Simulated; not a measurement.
# Al2O3 (R-3c): V_Al-H, q = −1

Wanted: the geometry of V_Al-H at charge −1 in Al2O3 (R-3c), and the states that it brings. We take a cell of 80 host atoms with 1 Al taken out and 1 H put in.

Main program and level: unnamed code; plane-wave PAW DFT, PBEsol; relaxation and single points of a defect supercell at fixed charge in a uniform background.

**1. Starting point**

The cell holds 80 atoms: 31 Al, 48 O and 1 H. Cell: a = 10.278 Å, b = 10.278 Å, c = 10.278 Å, α = 55.3°, β = 55.3°, γ = 55.3°. It derives from Al2O3 (space group R-3c). Nearest the centre at fractional (0.426, 0.426, 0.426): H80 at 0.87 Å, O48 at 1.86 Å, O19 at 1.86 Å, O25 at 1.86 Å, O46 at 1.97 Å, O24 at 1.97 Å, O17 at 1.97 Å, Al1 at 2.66 Å. The cell carries charge −1.

The host's dielectric constants go in as inputs: (3.29, 3.29, 3.26) for the electrons alone, (9.66, 9.66, 11.75) with the ions, from a response run on this crystal (DFPT, PBEsol) at that run's own cell.

The cell's shortest repeat is 9.5 Å.

The total moment is held at 1 μB.

**2. Geometry, PBEsol**

Each atom starts 0.05 Å or so off its site in a random direction. Forces are taken at one point at (¼, ¼, ¼). The cell holds 1 electron more than the neutral one, with a uniform background that keeps it neutral on the whole. The electron count is odd, so at least one spin is unpaired; this run locks the moment at 1 μB.

qm1_M1.relax/input.yaml

```yaml
crystal:
  lattice:
    - [4.77330533, 2.75586912, 8.67524507]
    - [-4.77330533, 2.75586912, 8.67524507]
    - [0.0, -5.51173823, 8.67524507]
  atoms:
    - { symbol: Al, position: [0.3239766, 0.3239766, 0.3239766] }
    - { symbol: Al, position: [0.0739766, 0.0739766, 0.0739766] }
    - { symbol: Al, position: [0.1760234, 0.1760234, 0.1760234] }
    - { symbol: O, position: [0.22208415, 0.02791585, 0.375] }
    - { symbol: O, position: [0.47208415, 0.125, 0.27791585] }
    - { symbol: O, position: [0.02791585, 0.375, 0.22208415] }
    - { symbol: O, position: [0.375, 0.22208415, 0.02791585] }
    - { symbol: O, position: [0.125, 0.27791585, 0.47208415] }
    - { symbol: O, position: [0.27791585, 0.47208415, 0.125] }
    - { symbol: Al, position: [0.3239766, 0.3239766, 0.8239766] }
    - { symbol: Al, position: [0.4260234, 0.4260234, 0.9260234] }
    - { symbol: Al, position: [0.0739766, 0.0739766, 0.5739766] }
    - { symbol: Al, position: [0.1760234, 0.1760234, 0.6760234] }
    - { symbol: O, position: [0.22208415, 0.02791585, 0.875] }
    - { symbol: O, position: [0.47208415, 0.125, 0.77791585] }
    - { symbol: O, position: [0.02791585, 0.375, 0.72208415] }
    - { symbol: O, position: [0.375, 0.22208415, 0.52791585] }
    - { symbol: O, position: [0.125, 0.27791585, 0.97208415] }
    - { symbol: O, position: [0.27791585, 0.47208415, 0.625] }
    - { symbol: Al, position: [0.3239766, 0.8239766, 0.3239766] }
    - { symbol: Al, position: [0.4260234, 0.9260234, 0.4260234] }
    - { symbol: Al, position: [0.0739766, 0.5739766, 0.0739766] }
    - { symbol: Al, position: [0.1760234, 0.6760234, 0.1760234] }
    - { symbol: O, position: [0.22208415, 0.52791585, 0.375] }
    - { symbol: O, position: [0.47208415, 0.625, 0.27791585] }
    - { symbol: O, position: [0.02791585, 0.875, 0.22208415] }
    - { symbol: O, position: [0.375, 0.72208415, 0.02791585] }
    - { symbol: O, position: [0.125, 0.77791585, 0.47208415] }
    - { symbol: O, position: [0.27791585, 0.97208415, 0.125] }
    - { symbol: Al, position: [0.3239766, 0.8239766, 0.8239766] }
    - { symbol: Al, position: [0.4260234, 0.9260234, 0.9260234] }
    - { symbol: Al, position: [0.0739766, 0.5739766, 0.5739766] }
    - { symbol: Al, position: [0.1760234, 0.6760234, 0.6760234] }
    - { symbol: O, position: [0.22208415, 0.52791585, 0.875] }
    - { symbol: O, position: [0.47208415, 0.625, 0.77791585] }
    - { symbol: O, position: [0.02791585, 0.875, 0.72208415] }
    - { symbol: O, position: [0.375, 0.72208415, 0.52791585] }
    - { symbol: O, position: [0.125, 0.77791585, 0.97208415] }
    - { symbol: O, position: [0.27791585, 0.97208415, 0.625] }
    - { symbol: Al, position: [0.8239766, 0.3239766, 0.3239766] }
    - { symbol: Al, position: [0.9260234, 0.4260234, 0.4260234] }
    - { symbol: Al, position: [0.5739766, 0.0739766, 0.0739766] }
    - { symbol: Al, position: [0.6760234, 0.1760234, 0.1760234] }
    - { symbol: O, position: [0.72208415, 0.02791585, 0.375] }
    - { symbol: O, position: [0.97208415, 0.125, 0.27791585] }
    - { symbol: O, position: [0.52791585, 0.375, 0.22208415] }
    - { symbol: O, position: [0.875, 0.22208415, 0.02791585] }
    - { symbol: O, position: [0.625, 0.27791585, 0.47208415] }
    - { symbol: O, position: [0.77791585, 0.47208415, 0.125] }
    - { symbol: Al, position: [0.8239766, 0.3239766, 0.8239766] }
    - { symbol: Al, position: [0.9260234, 0.4260234, 0.9260234] }
    - { symbol: Al, position: [0.5739766, 0.0739766, 0.5739766] }
    - { symbol: Al, position: [0.6760234, 0.1760234, 0.6760234] }
    - { symbol: O, position: [0.72208415, 0.02791585, 0.875] }
    - { symbol: O, position: [0.97208415, 0.125, 0.77791585] }
    - { symbol: O, position: [0.52791585, 0.375, 0.72208415] }
    - { symbol: O, position: [0.875, 0.22208415, 0.52791585] }
    - { symbol: O, position: [0.625, 0.27791585, 0.97208415] }
    - { symbol: O, position: [0.77791585, 0.47208415, 0.625] }
    - { symbol: Al, position: [0.8239766, 0.8239766, 0.3239766] }
    - { symbol: Al, position: [0.9260234, 0.9260234, 0.4260234] }
    - { symbol: Al, position: [0.5739766, 0.5739766, 0.0739766] }
    - { symbol: Al, position: [0.6760234, 0.6760234, 0.1760234] }
    - { symbol: O, position: [0.72208415, 0.52791585, 0.375] }
    - { symbol: O, position: [0.97208415, 0.625, 0.27791585] }
    - { symbol: O, position: [0.52791585, 0.875, 0.22208415] }
    - { symbol: O, position: [0.875, 0.72208415, 0.02791585] }
    - { symbol: O, position: [0.625, 0.77791585, 0.47208415] }
    - { symbol: O, position: [0.77791585, 0.97208415, 0.125] }
    - { symbol: Al, position: [0.8239766, 0.8239766, 0.8239766] }
    - { symbol: Al, position: [0.9260234, 0.9260234, 0.9260234] }
    - { symbol: Al, position: [0.5739766, 0.5739766, 0.5739766] }
    - { symbol: Al, position: [0.6760234, 0.6760234, 0.6760234] }
    - { symbol: O, position: [0.72208415, 0.52791585, 0.875] }
    - { symbol: O, position: [0.97208415, 0.625, 0.77791585] }
    - { symbol: O, position: [0.52791585, 0.875, 0.72208415] }
    - { symbol: O, position: [0.875, 0.72208415, 0.52791585] }
    - { symbol: O, position: [0.625, 0.77791585, 0.97208415] }
    - { symbol: O, position: [0.77791585, 0.97208415, 0.625] }
    - { symbol: H, position: [0.518791, 0.357068, 0.447435] }
  host:
    repeats: [2, 2, 2]
    atoms:
      - { symbol: Al, position: [0.6479532, 0.6479532, 0.6479532] }
      - { symbol: Al, position: [0.8520468, 0.8520468, 0.8520468] }
      # ... 8 more atoms of the perfect host
total_charge: -1
basis:
  ecutwfc: 420
  xc_grid: 2
hamiltonian:
  xc: pbesol
  pseudopotentials: { kind: paw, paw: { folder: soft_1 }, xc_functional: pbe }
kpoints:
  mp_grid: { grid: [1, 1, 1], shift: [0.25, 0.25, 0.25] }
magnetization:
  spin_polarized: true
  initial_magnetization: 1
  spin_locking: { lock_magnetization: hard }
scf:
  occupations: { method: fixed }
  max_iter: 60
output:
  forces: true
  charged_corrections:
    epsilon: [3.29, 3.29, 3.26]
    static_epsilon: [9.66, 9.66, 11.75]
    defect_position: [0.426023, 0.426023, 0.426023]
relax:
  f_tol: 0.02
  max_steps: 80
  random_displacement: { amplitude: 0.05, seed: 6042 }
checkpoint:
  write: "../qm1_M1.relax.run"
  compress: false
  write_wavefunctions: true
  write_every: 100000
```

On the command line:

```console
$ dft run input.yaml --threads 4 --pin off --max-ram 7536MiB --backend cpu --events-out ev --progress --plain --runs-dir out
```

Numbers of over 12 decimals in the logs are rounded to 6 here.

The log of the run:

```text
[... repeated set-up lines and file paths are left out, and long positions are rounded to six places ...]
Engine: dft, x86_64-unknown-linux-gnu
Pseudopotentials: kind: paw
Pseudopotential: Al, paw, valence charge 3, recommended cutoff 420 eV (normal), soft_1/Al.paw
Pseudopotential: O, paw, valence charge 6, recommended cutoff 420 eV (normal), soft_1/O.paw
Pseudopotential: H, paw, valence charge 1, recommended cutoff 420 eV (normal), soft_1/H.paw
Functional definition: PBEsol
  exchange = pbesol_x
  correlation = pbesol_c
Crystal: 80 atoms, lattice volume = 684.717 Å³
Basis set: ecut = 420 eV, 13355 PW (Γ), exchange–correlation on 144×144×144 points (8 copies of the dense FFT grid, shifted against one another)
Bands: 272, of which v1, the nominal top of the filled ones, is band 192 counted from 1 (191 counted from 0)
Symmetry: 1 space group operations
k-points: 1
Non-local potential: Al, projectors of the file, l = 0: 2, l = 1: 2, l = 2: 1
Non-local potential: O, projectors of the file, l = 0: 2, l = 1: 2, l = 2: 1
Non-local potential: H, projectors of the file, l = 0: 2, l = 1: 1
PAW form: soft (Blöchl's): semilocal exchange-correlation on the pseudo side does not see the compensation charge
PAW frozen core: Al, regenerated for the run's functional, and the local potential with it (the file was generated under x = pbe(κ = 0.804, μ = 0.219515), c = pbe(β = 0.066725))
PAW frozen core: O, regenerated for the run's functional, and the local potential with it (the file was generated under x = pbe(κ = 0.804, μ = 0.219515), c = pbe(β = 0.066725))
PAW one-centre angular grid: Al, 110 points (default); XC on 64 Gauss nodes
PAW one-centre angular grid: O, 110 points (default); XC on 64 Gauss nodes
PAW one-centre angular grid: H, 110 points (default); XC on 64 Gauss nodes
Initial density: superposition of atomic densities (chi_scale 0.1, normalization cell, long waves kept (reshape's long-wave potential 0.16 eV rms))
Starting moments: Σ|m| = 1 μB on 80 of 80 sites
Initial wavefunctions: pseudopotential atomic-orbital guess
Functional: x = pbesol(κ = 0.804, μ = 0.123457), c = pbesol(β = 0.046)
SCF iter   1: F=—  HF=-43325.036135 eV  |F-HF|=—  |Δ(HF+E_count)|=         —  Δρ=5.75e-2 (↑5.66e-2 ↓5.75e-2)  dr2=8.42e1  dr2_m=4.27e-1  M=1.000 μB ∫|m|=1.021 μB  β_m=0.30  ethr=3.10e-3  ⟨swp⟩=5.0  Hψ=1640  notcnv=0  defer=156
preconditioner: auto → Resta (q_TF=auto, 2.477 Å⁻¹)  ε∞=3.3  [insulator: Δε(μ)=0.150 eV  Ē_g=18.182 eV  n_scr=174 (ndim 8)  ℏωp=27.8 eV  f_vac=0.000  ε∞_Penn≈3.3]
spin=Collinear: Resta preconditioning applied to the charge; magnetization (m = ρ↑ − ρ↓) channel mixes plain (no charge-response kernel on spin).
SCF iter   2: F=—  HF=-43307.924029 eV  |F-HF|=—  |Δ(HF+E_count)|=    1.71e1  Δρ=3.37e-2 (↑2.83e-2 ↓3.37e-2)  dr2=2.41e1  dr2_m=5.90e-1  M=1.000 μB ∫|m|=1.041 μB  β_m=0.42  ethr=3.10e-3  ⟨swp⟩=2.5  Hψ=917  notcnv=0  defer=156
SCF iter   3: F=—  HF=-43304.046033 eV  |F-HF|=—  |Δ(HF+E_count)|=    3.88e0  Δρ=2.98e-2 (↑1.62e-2 ↓2.98e-2)  dr2=1.11e1  dr2_m=6.12e-1  M=1.000 μB ∫|m|=1.194 μB  β_m=0.38  ethr=3.10e-3  ⟨swp⟩=3.0  Hψ=790  notcnv=0  defer=156
SCF iter   4: F=—  HF=-43302.319482 eV  |F-HF|=—  |Δ(HF+E_count)|=    1.73e0  Δρ=1.86e-2 (↑1.00e-2 ↓1.86e-2)  dr2=3.57e0  dr2_m=3.41e-1  M=1.000 μB ∫|m|=1.099 μB  β_m=0.58  ethr=2.89e-3  ⟨swp⟩=2.0  Hψ=724  notcnv=0  defer=154
SCF iter   5: F=—  HF=-43302.519224 eV  |F-HF|=—  |Δ(HF+E_count)|=   2.00e-1  Δρ=2.14e-2 (↑7.59e-3 ↓2.14e-2)  dr2=5.10e0  dr2_m=4.35e-1  M=1.000 μB ∫|m|=1.095 μB  β_m=0.47  ethr=9.33e-4  ⟨swp⟩=3.0  Hψ=777  notcnv=0  defer=157
SCF iter   6: F=—  HF=-43302.090419 eV  |F-HF|=—  |Δ(HF+E_count)|=   4.29e-1  Δρ=1.82e-2 (↑2.87e-3 ↓1.82e-2)  dr2=3.41e0  dr2_m=4.64e-1  M=1.000 μB ∫|m|=1.121 μB  β_m=0.44  ethr=9.33e-4  ⟨swp⟩=2.0  Hψ=636  notcnv=0  defer=156
SCF iter   7: F=—  HF=-43301.955516 eV  |F-HF|=—  |Δ(HF+E_count)|=   1.35e-1  Δρ=1.41e-2 (↑1.41e-3 ↓1.41e-2)  dr2=1.72e0  dr2_m=2.84e-1  M=1.000 μB ∫|m|=1.095 μB  β_m=0.40  ethr=8.90e-4  ⟨swp⟩=1.5  Hψ=477  notcnv=0  defer=154
SCF iter   8: F=—  HF=-43301.880539 eV  |F-HF|=—  |Δ(HF+E_count)|=   7.50e-2  Δρ=1.28e-2 (↑6.94e-4 ↓1.28e-2)  dr2=1.37e0  dr2_m=2.46e-1  M=1.000 μB ∫|m|=1.089 μB  β_m=0.60  ethr=4.49e-4  ⟨swp⟩=1.5  Hψ=479  notcnv=0  defer=153
SCF iter   9: F=—  HF=-43301.863174 eV  |F-HF|=—  |Δ(HF+E_count)|=   1.74e-2  Δρ=1.06e-2 (↑3.43e-4 ↓1.06e-2)  dr2=1.02e0  dr2_m=1.77e-1  M=1.000 μB ∫|m|=1.105 μB  β_m=0.63  ethr=3.59e-4  ⟨swp⟩=1.5  Hψ=395  notcnv=0  defer=154
SCF iter  10: F=—  HF=-43301.847719 eV  |F-HF|=—  |Δ(HF+E_count)|=   1.55e-2  Δρ=7.40e-3 (↑3.79e-4 ↓7.40e-3)  dr2=4.68e-1  dr2_m=8.36e-2  M=1.000 μB ∫|m|=1.096 μB  β_m=0.58  ethr=2.67e-4  ⟨swp⟩=1.0  Hψ=475  notcnv=0  defer=154
SCF iter  11: F=—  HF=-43301.837397 eV  |F-HF|=—  |Δ(HF+E_count)|=   1.03e-2  Δρ=6.22e-3 (↑2.55e-4 ↓6.22e-3)  dr2=3.48e-1  dr2_m=5.95e-2  M=1.000 μB ∫|m|=1.088 μB  β_m=0.42  ethr=1.22e-4  ⟨swp⟩=2.0  Hψ=395  notcnv=0  defer=154
SCF iter  12: F=—  HF=-43301.829786 eV  |F-HF|=—  |Δ(HF+E_count)|=   7.61e-3  Δρ=2.42e-3 (↑1.26e-4 ↓2.42e-3)  dr2=5.42e-2  dr2_m=9.25e-3  M=1.000 μB ∫|m|=1.074 μB  β_m=0.41  ethr=9.08e-5  ⟨swp⟩=1.0  Hψ=393  notcnv=0  defer=154
[...]
relax step   2: F+E_penalty+E_count = -43303.81848259 eV  Δ(F+E_penalty+E_count) = -1.990e0 eV  max|allowed force component| = 2.469e0 eV/Å  Δτ_max = 0.1389 Å  (15 SCF iters, dr2 threshold 1.00e-4 eV, accepted)
relax step   3: F+E_penalty+E_count = -43304.47164460 eV  Δ(F+E_penalty+E_count) = -6.532e-1 eV  max|allowed force component| = 6.531e0 eV/Å  Δτ_max = 0.1438 Å  (13 SCF iters, dr2 threshold 1.00e-4 eV, accepted)
relax step   4: F+E_penalty+E_count = -43305.00668051 eV  Δ(F+E_penalty+E_count) = -5.350e-1 eV  max|allowed force component| = 6.304e-1 eV/Å  Δτ_max = 0.1468 Å  (12 SCF iters, dr2 threshold 1.00e-4 eV, accepted)
relax step   5: F+E_penalty+E_count = -43305.03945504 eV  Δ(F+E_penalty+E_count) = -3.277e-2 eV  max|allowed force component| = 1.496e-1 eV/Å  Δτ_max = 0.0495 Å  (13 SCF iters, dr2 threshold 2.48e-5 eV, accepted)
relax step   6: F+E_penalty+E_count = -43305.05442239 eV  Δ(F+E_penalty+E_count) = -1.497e-2 eV  max|allowed force component| = 2.968e-2 eV/Å  Δτ_max = 0.0206 Å  (11 SCF iters, dr2 threshold 1.40e-6 eV, accepted)
relax step   7: F+E_penalty+E_count = -43305.05457268 eV  Δ(F+E_penalty+E_count) = -1.503e-4 eV  max|allowed force component| = 3.828e-2 eV/Å  Δτ_max = 0.0223 Å  (10 SCF iters, accepted)
[...]
relax step   8: F+E_penalty+E_count = -43305.05494049 eV  Δ(F+E_penalty+E_count) = -3.678e-4 eV  max|allowed force component| = 5.833e-3 eV/Å  Δτ_max = 0.0163 Å  (10 SCF iters, accepted)
NSCF: frozen V_eff on 1 k-points
the band table was solved once a step of the walk had ended and its energy, with any forces and stress, was formed, with the checks that follow a solve (2811 applications of the Hamiltonian). They found nothing against the state; [...]
SCF converged after 10 iterations
Stability checked in part: among states of this total moment the steps that led to this state did not find it unstable. No probe was made; neither looks for a lower state of another moment (fixed_total_moment; see scf.lower_state_search)
Magnetization: 1.0000 μB (192.0000 up, 191.0000 down)
Absolute magnetization: 1.0867 μB (∫|ρ↑−ρ↓|, with the PAW one-centre terms)
Spin contamination: 0.0011 ħ² per cell (⟨S²⟩ above its minimum at these occupations)
Per-site moments (μB) at R_I (Å): [(-0.000778584, 0.769441), (-8.324729287904789e-5, 0.765174), (-1.739157428708489e-5, 0.764374), [... 77 left out ...]
Free energy (F): -43305.054940 eV
Harris-Foulkes:  -43305.054940 eV  (|F-HF|=7.13e-10)
Internal energy: -43305.054940 eV  (E = F + TS)
E sigma→0 (E₀):  -43305.054940 eV
Fermi energy:    7.656515 (↑ 7.496464, ↓ 7.656515) eV
--- Per-component energies (eV) ---
  E_band       = 363.070701
  E_kinetic    = 9087.580803
  E_local      = -15860.475049  (includes V_loc(G=0)·N_el)
  E_nonlocal   = 2823.911622
  E_hartree    = 5969.181885
  E_xc         = -4655.601956
  E_vxc        = -5401.593404  (∫ρ·V_xc dr)
  E_paw        = -21724.471809  (= ΣΔE_a)
  E_vpaw       = -2224.754248  (= ΣTr[D̂ρ^β])
  E_aug_tail   = 0.037158  (compensation charges beyond the density's cutoff)
  E_ewald      = -18947.504724
  E_core_change = 2.287131  (= ΣΔE_core)
  E_smearing   = -0.000000  (= −TS)
  E_closure    = 0.000000  (closes the sum)
  E_deformation_potential = -18.239909  (in the stress; not in F)
  Σ components = -43305.054940   (vs F -43305.054940, Δ=0.00e0)
--- Forces (eV/Å), atoms counted from 1 ---
  atom   1  Al    -0.00271739     0.00204463     0.00559273
  atom   2  Al     0.00205536    -0.00129619    -0.00051034
  [... 14 atoms left out ...]
  atom  17  O      0.00121154     0.00195641     0.00086922
  [... 1 atom left out ...]
  atom  19  O      0.00129357    -0.00175325    -0.00094308
  [... 4 atoms left out ...]
  atom  24  O      0.00151262    -0.00014334     0.00071812
  atom  25  O      0.00043029    -0.00135462    -0.00084540
  [... 20 atoms left out ...]
  atom  46  O      0.00087777    -0.00194680     0.00097803
  [... 1 atom left out ...]
  atom  48  O     -0.00218619    -0.00226038    -0.00583234
  [... 3 atoms left out ...]
  atom  52  Al     0.00231088     0.00068518     0.00138913
  [... 9 atoms left out ...]
  atom  62  Al    -0.00007750    -0.00360530     0.00118718
  [... 17 atoms left out ...]
  atom  80  H     -0.00512180     0.00061471     0.00251061
  max |Σ_I F_I| component: 1.79e-5 eV/Å
--- Charged-cell corrections in eV (Makov–Payne, q = -1.000 e, ε = [9.660, 9.660, 11.750]) ---
  F (periodic)     = -43305.054940  (uncorrected; the corrections below are reported, never added to it)
  E_corr1          = +0.228800  (monopole, q²α_M/2ε̄L, of the cell on which ε is isotropic)
  F Makov-Payne    = -43304.826141  (F + E_corr1; no measured alignment; for a localised charge, not one spread in a band: unchecked)
  no potential alignment in this run, which stands beside a crystal: run the host's input off dft write-host-input, and read the two finished runs by dft place-levels (neither reads a slab, a wire or a sheet, whose cell leaves a vacuum)
--- Band table (eV) ---
  k-point 0 ↑: bands = ["-11.9271", "-11.5440", "-11.1935", "-10.8801", [... 264 left out ...] "20.3777", "20.3964", "20.4346", "20.4685"]
  k-point 0 ↓: bands = ["-11.9172", "-11.5384", "-11.1798", "-10.8721", [... 264 left out ...] "20.3841", "20.4036", "20.4409", "20.4746"]
--- Relaxed structure (8 steps of the walk, 8 accepted, 0 SCFs on fresh bases) ---
  F+E_penalty+E_count = -43305.05494049 eV   max|allowed force component| = 5.833e-3 eV/Å
  atoms:
    - { symbol: Al, position: [0.330609, 0.330149, 0.329918] }
    - { symbol: Al, position: [0.073767, 0.074375, 0.073547] }
    [... 14 atoms left out ...]
    - { symbol: O, position: [0.371784, 0.208766, 0.532260] }
    [... 1 atom left out ...]
    - { symbol: O, position: [0.266840, 0.475810, 0.636948] }
    [... 4 atoms left out ...]
    - { symbol: O, position: [0.208248, 0.532182, 0.370136] }
    - { symbol: O, position: [0.477138, 0.635576, 0.266507] }
    [... 20 atoms left out ...]
    - { symbol: O, position: [0.532298, 0.370851, 0.209428] }
    [... 1 atom left out ...]
    - { symbol: O, position: [0.629233, 0.278024, 0.469720] }
    [... 3 atoms left out ...]
    - { symbol: Al, position: [0.566246, 0.080260, 0.571563] }
    [... 9 atoms left out ...]
    - { symbol: Al, position: [0.567806, 0.566665, 0.087748] }
    [... 17 atoms left out ...]
    - { symbol: H, position: [0.527760, 0.382831, 0.454751] }
```

It took 2.5 min on 4 threads of Intel Xeon Platinum 8259CL at 2.50GHz (Skylake/Cascade Lake), shared host; peak memory 2.3 GiB.

Step by step:

```tsv
step	energy less that of the first step (eV)	largest force component (eV/Å)
1	0.0000	3.6473
2	-1.9900	2.4691
3	-2.6432	6.5314
4	-3.1782	0.6304
5	-3.2110	0.1496
6	-3.2259	0.0297
7	-3.2261	0.0383
8	-3.2265	0.0058
```

The atoms that moved most (Å, from the sites as typed, ahead of the random displacement, the mean shift of all atoms taken out):

```tsv
atom	dx	dy	dz	length
H80	-0.079	0.052	0.363	0.375
Al1	0.003	-0.001	0.161	0.161
O24	-0.086	-0.003	-0.127	0.153
O17	0.049	-0.073	-0.108	0.139
O46	0.042	0.067	-0.110	0.135
Al32	0.105	0.068	0.006	0.125
O19	-0.070	-0.089	0.038	0.120
Al62	0.006	-0.116	0.000	0.117
```

The largest force component ends at 0.0058 eV/Å, within the tolerance of 0.02 eV/Å. The energy fell by 3.23 eV, counted from the randomly displaced start.

Neighbours of the ideal centre at the end:

```tsv
atom	distance (Å)
H80	1.026
O48	1.885
O25	1.973
O19	1.978
O46	2.106
O17	2.107
O24	2.122
Al1	2.493
```

Neighbours of the added atoms: H80: O48 0.99, O25 2.16, O19 2.24 Å.

(Continued in part 2 of 2.)

[Logs are printed without paths, hosts, clocks, repeated set-up lines and the standing remarks that a program may print on its own settings, such as how far it seeks lower states.]

[Hosts, paths, dates, database ids (printed as entryN), source tags and the programs' standing remarks are cut or masked in the printed files.]

[A defect's name tells the site on which it was built; relaxed atoms can leave that site.]

[For some hosts the program warned that the k-mesh of the response run may be too coarse for force constants and the static dielectric constant; such warnings are not shown here.]
